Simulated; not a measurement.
## Angle-resolved view of monolayer T-SnS2, strain -3 %

Aim: the bands that angle-resolved photoemission would see on monolayer T-SnS2, strain -3 %, and the vacuum level. Spin–orbit coupling is left out of the bands unless a step names it.

Program: an electronic-structure code. Level of theory: DFT, PBEsol, plane-wave PAW, scalar-relativistic; PAW set soft_1. Results are calculated unless marked as measured.

### Step 1. Set-up

The cell holds 3 atoms: 2 S and 1 Sn. Its edges and angles: a = 3.530 Å, b = 3.530 Å, c = 17.934 Å, α = 90.0°, β = 90.0°, γ = 120.0°. It derives from SnS2. How the cell was made: sheets cut from a layered crystal; 1 sheet; biaxial strain (%): -3. Regions: L1, 1 atom (1 S); L2, 1 atom (1 Sn); L3, 1 atom (1 S). Vacuum lies along c.

### Step 2. Relaxation

Levels and vacuum steps follow bond lengths, so the atoms are relaxed first. A dispersion term is on.

input.yaml reads:

```yaml
crystal:
  lattice:
    - [3.52983, 0.0, 0.0]
    - [-1.764915, 3.0569224507, 0.0]
    - [0.0, 0.0, 17.934]
  atoms:
    - { symbol: S, position: [0.333333333, 0.666666667, 0.581799933] }
    - { symbol: Sn, position: [0.0, 0.0, 0.5] }
    - { symbol: S, position: [0.666666667, 0.333333333, 0.418200067] }
kpoints:
  mp_grid: { grid: [6, 6, 1] }
scf:
  occupations: { method: fermi_dirac, width: 0.02 }
  n_extra_bands: 8
hamiltonian:
  xc: pbesol
  pseudopotentials: { kind: paw, paw: { folder: soft_1 }, xc_functional: pbe }
  dispersion: d3bj
output:
  forces: true
  write_potential: true
  volumetric_format: []
relax:
  f_tol: 0.03
  max_steps: 45
```

Started as:

```console
dft run input.yaml --threads 4 --pin off --max-ram 11264MiB --backend cpu --events-out ev --progress --plain --runs-dir out
```

Numbers of over 12 decimals in the logs are rounded to 6 here.

Log:

```text
scf.n_extra_bands = 8 over 13 filled bands (N_el = 26.0): the run solves 21 bands
Engine: dft, x86_64-unknown-linux-gnu
Pseudopotentials: kind: paw
Pseudopotential: S, paw, valence charge 6, recommended cutoff 420 eV (normal), soft_1/S.paw
Pseudopotential: Sn, paw, valence charge 14, recommended cutoff 420 eV (normal), soft_1/Sn.paw
Functional definition: PBEsol
  exchange = pbesol_x
  correlation = pbesol_c
Crystal: 3 atoms, lattice volume = 193.515 Å³
Basis set: ecut = 420 eV, 3773 PW (Γ), exchange–correlation on 48×48×240 points (8 copies of the dense FFT grid, shifted against one another)
Bands: 21, of which v1, the nominal top of the filled ones, is band 13 counted from 1 (12 counted from 0)
Symmetry: 12 space group operations
Space group: P-3m1 (ITA 164), of the structure as read, at distance tolerance 5.8e-5 Å
k-points: 7 of 36
Non-local potential: S, projectors of the file, l = 0: 2, l = 1: 2, l = 2: 1
Non-local potential: Sn, projectors of the file, l = 0: 2, l = 1: 2, l = 2: 2, l = 3: 1
PAW form: soft (Blöchl's): semilocal exchange-correlation on the pseudo side does not see the compensation charge
PAW frozen core: S, regenerated for the run's functional, and the local potential with it (the file was generated under x = pbe(κ = 0.804, μ = 0.219515), c = pbe(β = 0.066725))
PAW frozen core: Sn, regenerated for the run's functional, and the local potential with it (the file was generated under x = pbe(κ = 0.804, μ = 0.219515), c = pbe(β = 0.066725))
PAW one-centre angular grid: S, 110 points (default); XC on 64 Gauss nodes
PAW one-centre angular grid: Sn, 590 points (default); XC on 64 Gauss nodes
Initial density: superposition of atomic densities (neutral atoms: chi_scale 0, normalization atom)
Initial wavefunctions: pseudopotential atomic-orbital guess
Functional: x = pbesol(κ = 0.804, μ = 0.123457), c = pbesol(β = 0.046)
SCF iter   1: F=—  HF=-7721.826694 eV  |F-HF|=—  |Δ(HF+E_count)|=         —  Δρ=2.37e-2  dr2=1.52e0  ethr=3.10e-3  ⟨swp⟩=9.7  Hψ=1095  notcnv=0
preconditioner: auto → none  [insulator: Δε(μ)=2.086 eV  Ē_g=17.564 eV  σ=0.020 eV  W_gap=1.00  n_scr=10 (ndim 8)  ℏωp=13.6 eV  f_vac=0.631  D(μ)=0.00/eV (n_scr^D=0)  ε∞_Penn≈1.6]
SCF iter   2: F=—  HF=-7721.402138 eV  |F-HF|=—  |Δ(HF+E_count)|=   4.25e-1  Δρ=1.03e-2  dr2=2.64e-1  ethr=3.10e-3  ⟨swp⟩=4.0  Hψ=390  notcnv=0  defer=20
SCF iter   3: F=—  HF=-7721.356677 eV  |F-HF|=—  |Δ(HF+E_count)|=   4.55e-2  Δρ=5.12e-3  dr2=7.07e-2  ethr=1.02e-3  ⟨swp⟩=4.0  Hψ=308  notcnv=0  defer=20
SCF iter   4: F=—  HF=-7721.343528 eV  |F-HF|=—  |Δ(HF+E_count)|=   1.31e-2  Δρ=2.40e-3  dr2=8.44e-3  ethr=2.72e-4  ⟨swp⟩=2.9  Hψ=221  notcnv=0  defer=20
SCF iter   5: F=—  HF=-7721.342515 eV  |F-HF|=—  |Δ(HF+E_count)|=   1.01e-3  Δρ=7.03e-4  dr2=7.18e-4  ethr=3.25e-5  ⟨swp⟩=2.4  Hψ=196  notcnv=0  defer=20
SCF iter   6: F=-7721.342472 eV  HF=-7721.342470 eV  |F-HF|=1.62e-6  |Δ(HF+E_count)|=   4.46e-5  Δρ=9.53e-5  dr2=1.20e-5  ethr=8.65e-8  ⟨swp⟩=12.9  Hψ=1327  notcnv=0
SCF 1 converged in 6 iterations: F = -7721.342472 eV  dr2 = 1.20e-5
  greatest PAW one-centre occupation: 0.994 electrons in one spin orbital (limit 2), on the Sn atom at site 1 (counted from 0), in its partial waves of l = 2
relax step   1: F+E_penalty+E_count = -7721.34247168 eV  Δ(F+E_penalty+E_count) = +0.000e0 eV  max|allowed force component| = 5.736e-1 eV/Å  Δτ_max = 0.0000 Å  (6 SCF iters, dr2 threshold 2.25e-5 eV, accepted)
Initial density: handed on by an earlier stage of this run
Initial wavefunctions: those handed on with the density
iter 1 solved again at ethr=7.82e-5 eV; its pass at ethr=3.10e-3 eV (dr2=2.03e-2 eV) is discarded
SCF iter   1: F=—  HF=-7721.355625 eV  |F-HF|=—  |Δ(HF+E_count)|=         —  Δρ=2.68e-3  dr2=1.78e-2  ethr=7.82e-5  ⟨swp⟩=2.0  Hψ=737  notcnv=0  defer=20
preconditioner: auto → none  [insulator: Δε(μ)=1.314 eV  Ē_g=17.599 eV  σ=0.020 eV  W_gap=1.00  n_scr=10 (ndim 8)  ℏωp=13.6 eV  f_vac=0.632  D(μ)=0.00/eV (n_scr^D=0)  ε∞_Penn≈1.6]
SCF iter   2: F=—  HF=-7721.350797 eV  |F-HF|=—  |Δ(HF+E_count)|=   4.83e-3  Δρ=1.09e-3  dr2=4.68e-3  ethr=6.85e-5  ⟨swp⟩=3.1  Hψ=227  notcnv=0  defer=20
SCF iter   3: F=—  HF=-7721.350084 eV  |F-HF|=—  |Δ(HF+E_count)|=   7.12e-4  Δρ=6.83e-4  dr2=2.08e-3  ethr=1.80e-5  ⟨swp⟩=3.0  Hψ=230  notcnv=0  defer=20
SCF iter   4: F=—  HF=-7721.349630 eV  |F-HF|=—  |Δ(HF+E_count)|=   4.55e-4  Δρ=1.77e-4  dr2=2.89e-5  ethr=7.99e-6  ⟨swp⟩=2.0  Hψ=189  notcnv=0  defer=20
SCF iter   5: F=-7721.349629 eV  HF=-7721.349630 eV  |F-HF|=3.77e-7  |Δ(HF+E_count)|=  5.29e-10  Δρ=5.74e-5  dr2=3.27e-6  ethr=7.91e-8  ⟨swp⟩=13.4  Hψ=1214  notcnv=0
SCF 2 converged in 5 iterations: F = -7721.349629 eV  dr2 = 3.27e-6
  Residual-converged pass: ⟨swp⟩=1.3  Hψ=177  notcnv=0  max |occ|·‖R‖ = 7.0e-9 eV (tolerance 1.0e-8 eV)  dr2=3.27e-6  dr2_onsite=2.46e-7  max |Δocc| = 6.2e-24
relax step   2: F+E_penalty+E_count = -7721.34962923 eV  Δ(F+E_penalty+E_count) = -7.158e-3 eV  max|allowed force component| = 4.656e-1 eV/Å  Δτ_max = 0.0830 Å  (5 SCF iters, dr2 threshold 2.06e-5 eV, accepted)
SCF iter   1: F=—  HF=-7721.369026 eV  |F-HF|=—  |Δ(HF+E_count)|=         —  Δρ=1.30e-3  dr2=4.33e-3  ethr=1.63e-4  ⟨swp⟩=5.1  Hψ=496  notcnv=0  defer=20
preconditioner: auto → none  [insulator: Δε(μ)=1.451 eV  Ē_g=17.724 eV  σ=0.020 eV  W_gap=1.00  n_scr=10 (ndim 8)  ℏωp=13.6 eV  f_vac=0.636  D(μ)=0.00/eV (n_scr^D=0)  ε∞_Penn≈1.6]
SCF iter   2: F=—  HF=-7721.367956 eV  |F-HF|=—  |Δ(HF+E_count)|=   1.07e-3  Δρ=5.24e-4  dr2=1.08e-3  ethr=1.66e-5  ⟨swp⟩=3.4  Hψ=302  notcnv=0  defer=20
SCF iter   3: F=—  HF=-7721.367759 eV  |F-HF|=—  |Δ(HF+E_count)|=   1.98e-4  Δρ=3.15e-4  dr2=4.05e-4  ethr=4.15e-6  ⟨swp⟩=2.1  Hψ=202  notcnv=0  defer=20
SCF iter   4: F=-7721.367669 eV  HF=-7721.367669 eV  |F-HF|=4.75e-8  |Δ(HF+E_count)|=   8.95e-5  Δρ=7.98e-5  dr2=5.93e-6  ethr=5.21e-8  ⟨swp⟩=12.7  Hψ=1241  notcnv=0
SCF 3 converged in 4 iterations: F = -7721.367669 eV  dr2 = 5.93e-6
relax step   3: F+E_penalty+E_count = -7721.36766934 eV  Δ(F+E_penalty+E_count) = -1.804e-2 eV  max|allowed force component| = 2.587e-2 eV/Å  Δτ_max = 0.0405 Å  (4 SCF iters, dr2 threshold 1.35e-5 eV, accepted)
iter 1 solved again at ethr=2.28e-8 eV; its pass at ethr=3.10e-3 eV (dr2=5.93e-6 eV) is discarded
SCF iter   1: F=—  HF=-7721.367648 eV  |F-HF|=—  |Δ(HF+E_count)|=         —  Δρ=7.99e-5  dr2=5.93e-6  ethr=2.28e-8  ⟨swp⟩=1.0  Hψ=464  notcnv=0  defer=20
preconditioner: auto → none  [insulator: Δε(μ)=1.456 eV  Ē_g=17.715 eV  σ=0.020 eV  W_gap=1.00  n_scr=10 (ndim 8)  ℏωp=13.6 eV  f_vac=0.636  D(μ)=0.00/eV (n_scr^D=0)  ε∞_Penn≈1.6]
SCF iter   2: F=—  HF=-7721.367670 eV  |F-HF|=—  |Δ(HF+E_count)|=   2.14e-5  Δρ=3.97e-5  dr2=1.48e-6  ethr=2.28e-8  ⟨swp⟩=1.0  Hψ=127  notcnv=0  defer=20
SCF iter   3: F=—  HF=-7721.367670 eV  |F-HF|=—  |Δ(HF+E_count)|=   6.02e-7  Δρ=1.32e-5  dr2=1.76e-6  ethr=5.70e-9  ⟨swp⟩=2.3  Hψ=175  notcnv=0  defer=20
SCF iter   4: F=-7721.367670 eV  HF=-7721.367670 eV  |F-HF|=1.26e-8  |Δ(HF+E_count)|=   4.26e-7  Δρ=2.46e-6  dr2=1.80e-8  ethr=3.85e-10  ⟨swp⟩=10.1  Hψ=1035  notcnv=0
SCF 4 converged in 4 iterations: F = -7721.367670 eV  dr2 = 1.80e-8
relax step   4: F+E_penalty+E_count = -7721.36766972 eV  Δ(F+E_penalty+E_count) = -3.793e-7 eV  max|allowed force component| = 2.535e-2 eV/Å  Δτ_max = 0.0000 Å  (4 SCF iters, accepted)
NSCF: frozen V_eff on 7 k-points
the band table was solved once a step of the walk had ended and its energy, with any forces and stress, was formed, with the checks that follow a solve (1229 applications of the Hamiltonian). They found nothing against the state; the energy, forces and stress were not computed again (output.eigenvalues in the input reference)
SCF converged after 4 iterations
Free energy (F): -7721.367670 eV
Harris-Foulkes:  -7721.367670 eV  (|F-HF|=1.26e-8)
Internal energy: -7721.367670 eV  (E = F + TS)
E sigma→0 (E₀):  -7721.367670 eV
Fermi energy:    -1.204672 eV
--- Per-component energies (eV) ---
  E_band       = -339.919253
  E_kinetic    = 381.697807
  E_local      = -11481.868903  (includes V_loc(G=0)·N_el)
  E_nonlocal   = 217.174084
  E_hartree    = 5567.654724
  E_xc         = -300.600439
  E_vxc        = -245.564176  (∫ρ·V_xc dr)
  E_paw        = -5483.199166  (= ΣΔE_a)
  E_vpaw       = -346.660850  (= ΣTr[D̂ρ^β])
  E_aug_tail   = 0.000298  (compensation charges beyond the density's cutoff)
  E_ewald      = 3377.940350
  E_disp       = -0.575163  (pairwise vdW)
  E_core_change = 0.408738  (= ΣΔE_core)
  E_smearing   = -0.000000  (= −TS)
  E_closure    = -0.000000  (closes the sum)
  Σ components = -7721.367670   (vs F -7721.367670, Δ=0.00e0)
--- Forces (eV/Å), atoms counted from 1 ---
  atom   1  S      0.00000000     0.00000000     0.02534695
  atom   2  Sn     0.00000000     0.00000000     0.00000000
  atom   3  S      0.00000000    -0.00000000    -0.02534695
  max |Σ_I F_I| component: 6.94e-18 eV/Å
--- Band table (eV; the first three rows and the last of 7) ---
  k-point 0: bands = [... 9 lower, -2.3771, -2.3771, -1.9605, -1.9605, 0.8374, 2.0438, 3.6838, 3.6838, ... 4 higher]
  k-point 1: bands = [... 9 lower, -3.2573, -3.0863, -3.0706, -1.9408, 1.2887, 2.8365, 3.7826, 4.2880, ... 4 higher]
  k-point 2: bands = [... 9 lower, -4.4485, -3.9435, -2.8381, -2.1754, 0.1182, 2.8884, 3.8838, 4.6997, ... 4 higher]
  k-point 6: bands = [... 9 lower, -5.9610, -5.5953, -2.9667, -2.9667, 0.5839, 3.7657, 3.7657, 5.6959, ... 4 higher]
--- Relaxed structure (4 steps of the walk, 4 accepted, 0 SCFs on fresh bases) ---
  F+E_penalty+E_count = -7721.36766972 eV   max|allowed force component| = 2.535e-2 eV/Å
  atoms:
    - { symbol: S, position: [0.333333, 0.666667, 0.584168] }
    - { symbol: Sn, position: [0, 0, 0.500000] }
    - { symbol: S, position: [0.666667, 0.333333, 0.415832] }
```

It took 1.5 s on 4 threads of Intel Xeon Platinum 8375C at 2.90GHz (Ice Lake), shared host; peak memory 0.5 GiB; 4.9 s of CPU time.

The steps of the relaxation:

```tsv
step	energy less that of the first step (eV)	largest force component (eV/Å)
1	0.0000	0.5736
2	-0.0072	0.4656
3	-0.0252	0.0259
4	-0.0252	0.0253
```

The run keeps the 12 symmetry operations that it works with, so distortions that break them were not tested.

The atoms that moved most (Å):

```tsv
atom	dx	dy	dz	length
S1	0.000	0.000	0.042	0.042
S3	0.000	0.000	-0.042	0.042
```

Final coordinates:

```xyz
3
Lattice="3.5298 0.0000 0.0000 -1.7649 3.0569 0.0000 0.0000 0.0000 17.9340" Properties=species:S:1:pos:R:3
S     0.0000    2.0379   10.4765
Sn    0.0000    0.0000    8.9670
S     1.7649    1.0190    7.4575
```

A gap read on the k-mesh alone can miss the band edges.

This step gave:

```
free energy                                                         : -7721.3677 eV
Fermi energy                                                        : -1.205 eV
symmetry operations                                                 : 12
gap on the k-mesh                                                   : 1.456 eV
ionisation potential, upper face                                    : 6.486 eV
upper vacuum level less the lowest empty level (Kohn–Sham affinity) : 5.030 eV
ionisation potential, lower face                                    : 6.486 eV
```

The relaxation ends 8.4 meV an atom lower, with a largest force component of 0.025 eV/Å.

(Continued in part 2 of 2.)

[Logs are printed without paths, hosts, clocks, repeated set-up lines and the standing remarks that a program may print on its own settings, such as how far it seeks lower states.]

[Hosts, paths, dates, database ids (printed as entryN), source tags and the programs' standing remarks are cut or masked in the printed files.]

[Maps of the electrostatic potential energy from the program leave out the sawtooth potential of an applied field or a dipole correction, so their vacuum need not be flat; work functions include it.]
